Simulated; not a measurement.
**V_C (site 2) in SiC (P6_3mc), charge −2**

Wanted: the geometry of V_C (site 2) at charge −2 in SiC (P6_3mc), and the states that it brings. We take a cell of 108 host atoms with 1 C taken out.

Method: plane-wave PAW DFT, r2SCAN and PBEsol; relaxation and single points of a defect supercell at fixed charge in a uniform background.

## Step 1: The starting structure

The cell holds 107 atoms: 54 Si and 53 C. Its edges and angles: a = 9.236 Å, b = 9.236 Å, c = 15.108 Å, α = 90.0°, β = 90.0°, γ = 120.0°. It derives from SiC (space group P6_3mc). Nearest the centre at fractional (0.667, 0.667, 0.374): Si62 at 1.88 Å, Si98 at 1.88 Å, Si50 at 1.88 Å, Si101 at 1.89 Å, C70 at 3.08 Å, C105 at 3.08 Å, C58 at 3.08 Å, C8 at 3.08 Å. The cell carries charge −2.

Screening for the image-charge correction: ε∞ = (7.09, 7.09, 7.35), ε0 = (10.43, 10.43, 10.95), computed on the host (DFPT, PBEsol, on the r2SCAN cell), and a cell off the functional's own equilibrium shifts the ionic part.

The cell's shortest repeat is 9.2 Å.

## Step 2: Relaxing the atoms, r2SCAN

Each atom starts 0.05 Å or so off its site in a random direction: a symmetric start keeps its symmetry, and would miss off-centre moves and Jahn–Teller distortions. Forces are taken at one point at (¼, ¼, ¼). The cell holds 2 electrons more than the neutral one, with a uniform background that keeps it neutral on the whole.

Contents of qm2.relax/input.yaml:

```yaml
crystal:
  lattice:
    - [3.07866498, 0.0, 0.0]
    - [-1.53933249, 2.66620208, 0.0]
    - [0.0, 0.0, 15.1078644]
  atoms:
    - { symbol: Si, position: [0.33333333, 0.66666667, 0.8329854] }
    - { symbol: Si, position: [0.66666667, 0.33333333, 0.3329854] }
    - { symbol: Si, position: [0.66666667, 0.33333333, 0.66650102] }
    - { symbol: Si, position: [0.33333333, 0.66666667, 0.16650102] }
    - { symbol: Si, position: [0.0, 0.0, 0.49972248] }
    - { symbol: Si, position: [0.0, 0.0, 0.99972248] }
    - { symbol: C, position: [0.0, 0.0, 0.87436694] }
    - { symbol: C, position: [0.0, 0.0, 0.37436694] }
    - { symbol: C, position: [0.33333333, 0.66666667, 0.70799668] }
    - { symbol: C, position: [0.66666667, 0.33333333, 0.20799668] }
    - { symbol: C, position: [0.66666667, 0.33333333, 0.54152848] }
    - { symbol: C, position: [0.33333333, 0.66666667, 0.04152848] }
  supercell: [3, 3, 1]
  defects: [{ vacancy: 103 }]
total_charge: -2
basis:
  ecutwfc: 500
  xc_grid: 2
hamiltonian:
  xc: r2scan
  pseudopotentials: { kind: paw, paw: { folder: soft_1 } }
kpoints:
  mp_grid: { grid: [1, 1, 1], shift: [0.25, 0.25, 0.25] }
scf:
  occupations: { method: fixed }
  max_iter: 80
output:
  forces: true
  charged_corrections:
    epsilon: [7.09, 7.09, 7.35]
    static_epsilon: [10.43, 10.43, 10.95]
relax:
  f_tol: 0.02
  max_steps: 80
  random_displacement: { amplitude: 0.05, seed: 7411 }
checkpoint:
  write: "../qm2.relax.run"
  compress: false
  write_wavefunctions: true
  write_every: 100000
```

Started as:

```bash
dft run input.yaml --threads 8 --pin off --max-ram 15073MiB --backend cpu --events-out ev --progress --plain --runs-dir out
```

Numbers of over 12 decimals in the logs are rounded to 6 here.

The program printed:

```text
[... repeated set-up lines and file paths are left out, and long positions are rounded to six places ...]
Engine: dft, aarch64-unknown-linux-gnu
Pseudopotentials: kind: paw
Pseudopotential: Si, paw, valence charge 4, recommended cutoff 500 eV (meta_gga), soft_1/Si.paw
Pseudopotential: C, paw, valence charge 4, recommended cutoff 500 eV (meta_gga), soft_1/C.paw
Functional definition: r2SCAN
  parameter k0 = 0.174
  parameter k1 = 0.065
  parameter a1 = 4.9479
  exchange = r2scan_x(k0 = k0, k1 = k1, a1 = a1)
  correlation = r2scan_c
Crystal: 107 atoms, lattice volume = 1116.095 Å³
Basis set: ecut = 500 eV, 28399 PW (Γ), exchange–correlation on 144×144×240 points (8 copies of the dense FFT grid, shifted against one another)
Bands: 322, of which v1, the nominal top of the filled ones, is band 215 counted from 1 (214 counted from 0)
Symmetry: 1 space group operations
k-points: 1
Non-local potential: Si, projectors of the file, l = 0: 2, l = 1: 2, l = 2: 1
Non-local potential: C, projectors of the file, l = 0: 2, l = 1: 2, l = 2: 1
PAW form: soft (Blöchl's): semilocal exchange-correlation on the pseudo side does not see the compensation charge
PAW frozen core: Si, regenerated for the run's functional (the file was generated under x = pbe(κ = 0.804, μ = 0.219515), c = pbe(β = 0.066725))
PAW frozen core: C, regenerated for the run's functional (the file was generated under x = pbe(κ = 0.804, μ = 0.219515), c = pbe(β = 0.066725))
PAW one-centre angular grid: Si, 302 points (default); XC on 160 Gauss nodes
PAW one-centre angular grid: C, 302 points (default); XC on 219 of its mesh's 2255 points in the sphere
Initial density: superposition of atomic densities (chi_scale 0.1, normalization cell, long waves kept (reshape's long-wave potential 0.14 eV rms))
Initial wavefunctions: pseudopotential atomic-orbital guess
Functional: x = r2scan, c = r2scan; τ floored in thin density (d = 2e-4 eV/Å³)
SCF iter   1: F=—  HF=-47905.860792 eV  |F-HF|=—  |Δ(HF+E_count)|=         —  Δρ=1.29e-1  dr2=2.29e2  dr2_τ=2.67e1  ethr=3.10e-3  ⟨swp⟩=5.0  Hψ=1107  notcnv=0  defer=104
preconditioner: auto → Resta (q_TF=auto, 2.327 Å⁻¹)  ε∞=3.9  [insulator: Δε(μ)=0.208 eV  Ē_g=13.563 eV  n_scr=244 (ndim 8)  ℏωp=23.0 eV  f_vac=0.000  ε∞_Penn≈3.9]
SCF iter   2: F=—  HF=-47850.031836 eV  |F-HF|=—  |Δ(HF+E_count)|=    5.58e1  Δρ=4.76e-2  dr2=2.41e1  dr2_τ=2.60e0  ethr=3.10e-3  ⟨swp⟩=3.0  Hψ=674  notcnv=0  defer=102
SCF iter   3: F=—  HF=-47851.779387 eV  |F-HF|=—  |Δ(HF+E_count)|=    1.75e0  Δρ=1.96e-2  dr2=6.09e0  dr2_τ=9.23e-2  ethr=3.10e-3  ⟨swp⟩=3.0  Hψ=500  notcnv=0  defer=104
SCF iter   4: F=—  HF=-47852.266471 eV  |F-HF|=—  |Δ(HF+E_count)|=   4.87e-1  Δρ=1.05e-2  dr2=1.01e1  dr2_τ=5.00e-2  ethr=1.42e-3  ⟨swp⟩=3.0  Hψ=344  notcnv=0  defer=104
SCF iter   5: F=—  HF=-47851.919293 eV  |F-HF|=—  |Δ(HF+E_count)|=   3.47e-1  Δρ=3.76e-3  dr2=3.99e-1  dr2_τ=3.88e-3  ethr=1.42e-3  ⟨swp⟩=2.0  Hψ=334  notcnv=0  defer=105
SCF iter   6: F=—  HF=-47851.906423 eV  |F-HF|=—  |Δ(HF+E_count)|=   1.29e-2  Δρ=2.20e-3  dr2=2.74e-1  dr2_τ=6.56e-4  ethr=9.28e-5  ⟨swp⟩=3.0  Hψ=226  notcnv=0  defer=105
SCF iter   7: F=—  HF=-47851.891814 eV  |F-HF|=—  |Δ(HF+E_count)|=   1.46e-2  Δρ=1.81e-3  dr2=1.37e-1  dr2_τ=8.11e-4  ethr=6.37e-5  ⟨swp⟩=3.0  Hψ=226  notcnv=0  defer=105
SCF iter   8: F=—  HF=-47851.882299 eV  |F-HF|=—  |Δ(HF+E_count)|=   9.52e-3  Δρ=4.84e-4  dr2=1.49e-2  dr2_τ=9.36e-5  ethr=3.18e-5  ⟨swp⟩=2.0  Hψ=225  notcnv=0  defer=105
SCF iter   9: F=—  HF=-47851.881701 eV  |F-HF|=—  |Δ(HF+E_count)|=   5.97e-4  Δρ=2.97e-4  dr2=3.42e-3  dr2_τ=1.87e-5  ethr=3.46e-6  ⟨swp⟩=2.0  Hψ=336  notcnv=0  defer=105
SCF iter  10: F=—  HF=-47851.881059 eV  |F-HF|=—  |Δ(HF+E_count)|=   6.43e-4  Δρ=1.22e-4  dr2=6.01e-4  dr2_τ=5.42e-6  ethr=7.95e-7  ⟨swp⟩=2.0  Hψ=447  notcnv=0  defer=105
SCF iter  11: F=—  HF=-47851.881041 eV  |F-HF|=—  |Δ(HF+E_count)|=   1.79e-5  Δρ=3.34e-5  dr2=5.84e-5  dr2_τ=6.95e-7  ethr=1.40e-7  ⟨swp⟩=3.0  Hψ=405  notcnv=0  defer=105
SCF iter  12: F=—  HF=-47851.881038 eV  |F-HF|=—  |Δ(HF+E_count)|=   2.45e-6  Δρ=1.58e-5  dr2=1.61e-5  dr2_τ=1.07e-7  ethr=1.36e-8  ⟨swp⟩=2.0  Hψ=296  notcnv=0  defer=105
SCF iter  13: F=-47851.881038 eV  HF=-47851.881038 eV  |F-HF|=2.85e-7  |Δ(HF+E_count)|=   4.23e-7  Δρ=6.60e-6  dr2=8.75e-7  dr2_τ=1.56e-8  ethr=2.33e-9  ⟨swp⟩=4.0  Hψ=903  notcnv=0
SCF 1 converged in 13 iterations: F = -47851.881038 eV  dr2 = 8.75e-7
  greatest PAW one-centre occupation: 0.669 electrons in one spin orbital (limit 2), on the C atom at site 31 (counted from 0), in its partial waves of l = 0
relax step   1: F+E_penalty+E_count = -47851.88103769 eV  Δ(F+E_penalty+E_count) = +0.000e0 eV  max|allowed force component| = 2.695e0 eV/Å  Δτ_max = 0.0000 Å  (13 SCF iters, dr2 threshold 1.00e-5 eV, accepted)
[... the SCF cycles and remarks between the steps are left out from here to the last step ...]
relax step   2: F+E_penalty+E_count = -47855.12491285 eV  Δ(F+E_penalty+E_count) = -3.244e0 eV  max|allowed force component| = 1.904e0 eV/Å  Δτ_max = 0.1522 Å  (6 SCF iters, dr2 threshold 1.00e-4 eV, accepted)
relax step   3: F+E_penalty+E_count = -47856.54196222 eV  Δ(F+E_penalty+E_count) = -1.417e0 eV  max|allowed force component| = 9.858e-1 eV/Å  Δτ_max = 0.1952 Å  (6 SCF iters, dr2 threshold 1.00e-4 eV, accepted)
relax step   4: F+E_penalty+E_count = -47856.71644372 eV  Δ(F+E_penalty+E_count) = -1.745e-1 eV  max|allowed force component| = 6.513e-1 eV/Å  Δτ_max = 0.0858 Å  (5 SCF iters, dr2 threshold 1.00e-4 eV, accepted)
relax step   5: F+E_penalty+E_count = -47856.82830358 eV  Δ(F+E_penalty+E_count) = -1.119e-1 eV  max|allowed force component| = 7.258e-1 eV/Å  Δτ_max = 0.2000 Å  (5 SCF iters, dr2 threshold 1.00e-4 eV, accepted)
relax step   6: F+E_penalty+E_count = -47856.89005789 eV  Δ(F+E_penalty+E_count) = -6.175e-2 eV  max|allowed force component| = 2.491e-1 eV/Å  Δτ_max = 0.0677 Å  (5 SCF iters, dr2 threshold 1.00e-4 eV, accepted)
relax step   7: F+E_penalty+E_count = -47856.90039142 eV  Δ(F+E_penalty+E_count) = -1.033e-2 eV  max|allowed force component| = 2.239e-1 eV/Å  Δτ_max = 0.0509 Å  (5 SCF iters, dr2 threshold 7.31e-6 eV, accepted)
relax step   8: F+E_penalty+E_count = -47856.90828960 eV  Δ(F+E_penalty+E_count) = -7.898e-3 eV  max|allowed force component| = 7.167e-2 eV/Å  Δτ_max = 0.0405 Å  (5 SCF iters, dr2 threshold 5.90e-6 eV, accepted)
relax step   9: F+E_penalty+E_count = -47856.90957251 eV  Δ(F+E_penalty+E_count) = -1.283e-3 eV  max|allowed force component| = 1.542e-2 eV/Å  Δτ_max = 0.0073 Å  (4 SCF iters, dr2 threshold 5.26e-7 eV, accepted)
iter 1 solved again at ethr=1.12e-10 eV; its pass at ethr=3.10e-3 eV (dr2=4.81e-7 eV) is discarded
SCF iter   1: F=—  HF=-47856.909572 eV  |F-HF|=—  |Δ(HF+E_count)|=         —  Δρ=7.63e-6  dr2=4.81e-7  dr2_τ=4.18e-8  ethr=1.12e-10  ⟨swp⟩=1.0  Hψ=726  notcnv=0  defer=101
SCF iter   2: F=—  HF=-47856.909573 eV  |F-HF|=—  |Δ(HF+E_count)|=   1.17e-7  Δρ=4.39e-6  dr2=1.36e-7  dr2_τ=4.66e-9  ethr=1.12e-10  ⟨swp⟩=2.0  Hψ=385  notcnv=0  defer=101
SCF iter   3: F=-47856.909573 eV  HF=-47856.909573 eV  |F-HF|=2.50e-9  |Δ(HF+E_count)|=   1.01e-7  Δρ=1.17e-6  dr2=1.38e-8  dr2_τ=1.83e-9  ethr=2.33e-11  ⟨swp⟩=4.0  Hψ=878  notcnv=0
SCF 10 converged in 3 iterations: F = -47856.909573 eV  dr2 = 1.38e-8
relax step  10: F+E_penalty+E_count = -47856.90957263 eV  Δ(F+E_penalty+E_count) = -1.232e-7 eV  max|allowed force component| = 1.537e-2 eV/Å  Δτ_max = 0.0000 Å  (3 SCF iters, accepted)
NSCF: frozen V_eff on 1 k-points
the band table was solved once a step of the walk had ended and its energy, with any forces and stress, was formed, with the checks that follow a solve (1721 applications of the Hamiltonian). They found nothing against the state; [...]
iter 1 solved again at ethr=3.21e-12 eV; its pass at ethr=3.10e-3 eV (dr2=1.38e-8 eV) is discarded
SCF iter   1: F=—  HF=-47856.909573 eV  |F-HF|=—  |Δ(HF+E_count)|=         —  Δρ=1.17e-6  dr2=1.38e-8  dr2_τ=1.83e-9  ethr=3.21e-12  ⟨swp⟩=1.0  Hψ=896  notcnv=0
SCF iter   2: F=-47856.909573 eV  HF=-47856.909573 eV  |F-HF|=2.80e-9  |Δ(HF+E_count)|=   3.46e-9  Δρ=6.64e-7  dr2=3.64e-9  dr2_τ=1.42e-10  ethr=3.21e-12  ⟨swp⟩=3.0  Hψ=706  notcnv=0
SCF 11 converged in 2 iterations: F = -47856.909573 eV  dr2 = 3.64e-9
NSCF: frozen V_eff on 1 k-points
the band table was solved once a step of the walk had ended and its energy, with any forces and stress, was formed, with the checks that follow a solve (1042 applications of the Hamiltonian). They found nothing against the state; [...]
SCF converged after 2 iterations
Free energy (F): -47856.909573 eV
Harris-Foulkes:  -47856.909573 eV  (|F-HF|=2.80e-9)
Internal energy: -47856.909573 eV  (E = F + TS)
E sigma→0 (E₀):  -47856.909573 eV
Fermi energy:    10.759205 eV
--- Per-component energies (eV) ---
  E_band       = 1350.632843
  E_kinetic    = 7142.163723
  E_local      = -5131.231901  (includes V_loc(G=0)·N_el)
  E_nonlocal   = 2363.387324
  E_hartree    = 1750.735297
  E_xc         = -5447.741456
  E_vxc        = -6322.058445  (∫ρ·V_xc dr)
  E_paw        = -33373.331011  (= ΣΔE_a)
  E_vpaw       = -497.339199  (= ΣTr[D̂ρ^β])
  E_aug_tail   = 0.000805  (compensation charges beyond the density's cutoff)
  E_vtau       = 294.239931  (kinetic-family band-sum trace: ∫τ·v_τ [+ j·A + Jᵃ·Aᵃ] dr)
  E_ewald      = -15155.451951
  E_core_change = -5.440403  (= ΣΔE_core)
  E_smearing   = -0.000000  (= −TS)
  E_closure    = -0.000000  (closes the sum)
  E_deformation_potential = -35.943400  (in the stress; not in F)
  Σ components = -47856.909573   (vs F -47856.909573, Δ=0.00e0)
--- Forces (eV/Å), atoms counted from 1 ---
  atom   1  Si    -0.00010582    -0.00178829    -0.00050635
  atom   2  Si    -0.00057126    -0.00256134    -0.00101994
  [... 5 atoms left out ...]
  atom   8  C     -0.00975136    -0.00166059     0.00219281
  [... 41 atoms left out ...]
  atom  50  Si     0.00305552     0.01535385     0.00368395
  [... 7 atoms left out ...]
  atom  58  C      0.00477047     0.00160122     0.00128151
  [... 3 atoms left out ...]
  atom  62  Si    -0.00331926    -0.00561520    -0.01058850
  [... 5 atoms left out ...]
  atom  68  C     -0.00610526    -0.00161445    -0.00898996
  [... 1 atom left out ...]
  atom  70  C     -0.00947717     0.00346503    -0.01158788
  [... 9 atoms left out ...]
  atom  80  C      0.00459314    -0.00814124     0.00610473
  [... 17 atoms left out ...]
  atom  98  Si     0.00719701    -0.00915469     0.00420171
  [... 2 atoms left out ...]
  atom 101  Si     0.00423080     0.00170642    -0.00092260
  [... 3 atoms left out ...]
  atom 105  C     -0.00465180     0.00220910    -0.00019914
  [... 2 atoms left out ...]
  max |Σ_I F_I| component: 5.45e-2 eV/Å
--- Charged-cell corrections in eV (Makov–Payne, q = -2.000 e, ε = [10.430, 10.430, 10.950]) ---
  F (periodic)     = -47856.909573  (uncorrected; the corrections below are reported, never added to it)
  E_corr1          = +0.666091  (monopole, q²α_M/2ε̄L, of the cell on which ε is isotropic)
  F Makov-Payne    = -47856.243482  (F + E_corr1; no measured alignment; for a localised charge, not one spread in a band: unchecked)
  no potential alignment in this run, which stands beside a crystal: run the host's input off dft write-host-input, and read the two finished runs by dft place-levels (neither reads a slab, a wire or a sheet, whose cell leaves a vacuum)
--- Band table (eV) ---
  k-point 0: bands = ["-6.6105", "-6.2017", "-6.1278", "-6.1093", [... 314 left out ...] "17.9502", "17.9633", "18.0193", "18.0391"]
--- Relaxed structure (10 steps of the walk, 10 accepted, 0 SCFs on fresh bases) ---
  F+E_penalty+E_count = -47856.90957263 eV   max|allowed force component| = 1.537e-2 eV/Å
  atoms:
    - { symbol: Si, position: [0.111333, 0.221429, 0.832924] }
    - { symbol: Si, position: [0.222576, 0.110169, 0.333087] }
    [... 5 atoms left out ...]
    - { symbol: C, position: [0.004940, 0.006979, 0.374065] }
    [... 41 atoms left out ...]
    - { symbol: Si, position: [0.545828, 0.452651, 0.328587] }
    [... 7 atoms left out ...]
    - { symbol: C, position: [0.553715, 0.437556, 0.203393] }
    [... 3 atoms left out ...]
    - { symbol: Si, position: [0.595170, 0.737705, 0.344638] }
    [... 5 atoms left out ...]
    - { symbol: C, position: [0.336057, 0.664102, 0.376570] }
    [... 1 atom left out ...]
    - { symbol: C, position: [0.561358, 0.771393, 0.209957] }
    [... 9 atoms left out ...]
    - { symbol: C, position: [0.668701, -0.003163, 0.376488] }
    [... 17 atoms left out ...]
    - { symbol: Si, position: [0.880150, 0.787044, 0.328451] }
    [... 2 atoms left out ...]
    - { symbol: Si, position: [0.656943, 0.675655, 0.497761] }
    [... 3 atoms left out ...]
    - { symbol: C, position: [0.895386, 0.779108, 0.203311] }
    [... 2 atoms left out ...]
```

It took 5.5 min on 8 threads of Arm Neoverse N1, shared host; peak memory 3 GiB.

Relaxation path:

```csv
step,energy less that of the first step (eV),largest force component (eV/Å)
1,0.0000,2.6955
2,-3.2439,1.9044
3,-4.6609,0.9858
4,-4.8354,0.6513
5,-4.9473,0.7258
6,-5.0090,0.2491
7,-5.0194,0.2239
8,-5.0273,0.0717
9,-5.0285,0.0154
10,-5.0285,0.0154
```

The atoms that moved most (Å, from the sites as typed, ahead of the random displacement, the mean shift of all atoms taken out):

```csv
atom,dx,dy,dz,length
Si62,0.550,-0.317,0.175,0.659
Si98,-0.124,0.078,-0.070,0.162
Si50,-0.129,0.069,-0.068,0.161
Si101,-0.132,0.075,-0.031,0.155
C71,-0.086,0.050,0.086,0.132
Si64,0.080,-0.046,0.066,0.113
C70,0.082,-0.048,0.028,0.099
C105,0.053,0.014,-0.072,0.091
```

The largest force component ends at 0.0154 eV/Å, within the tolerance of 0.02 eV/Å. The energy fell by 5.03 eV, counted from the randomly displaced start.

Neighbours of the ideal centre at the end:

```csv
atom,distance (Å)
Si62,1.225
Si98,1.847
Si50,1.851
Si101,1.870
C70,2.999
C32,3.005
C92,3.009
C80,3.040
C68,3.042
C106,3.067
C59,3.071
```

Among the atoms that came to bonding distance: Si50–Si62 2.45 Å (from 3.08); Si98–Si62 2.45 Å (from 3.08); Si101–Si62 2.52 Å (from 3.08).

(Continued in part 2 of 2.)

[Logs are printed without paths, hosts, clocks, repeated set-up lines and the standing remarks that a program may print on its own settings, such as how far it seeks lower states.]

[Hosts, paths, dates, database ids (printed as entryN), source tags and the programs' standing remarks are cut or masked in the printed files.]

[A defect's name tells the site on which it was built; relaxed atoms can leave that site.]

[For some hosts the program warned that the k-mesh of the response run may be too coarse for force constants and the static dielectric constant; such warnings are not shown here.]
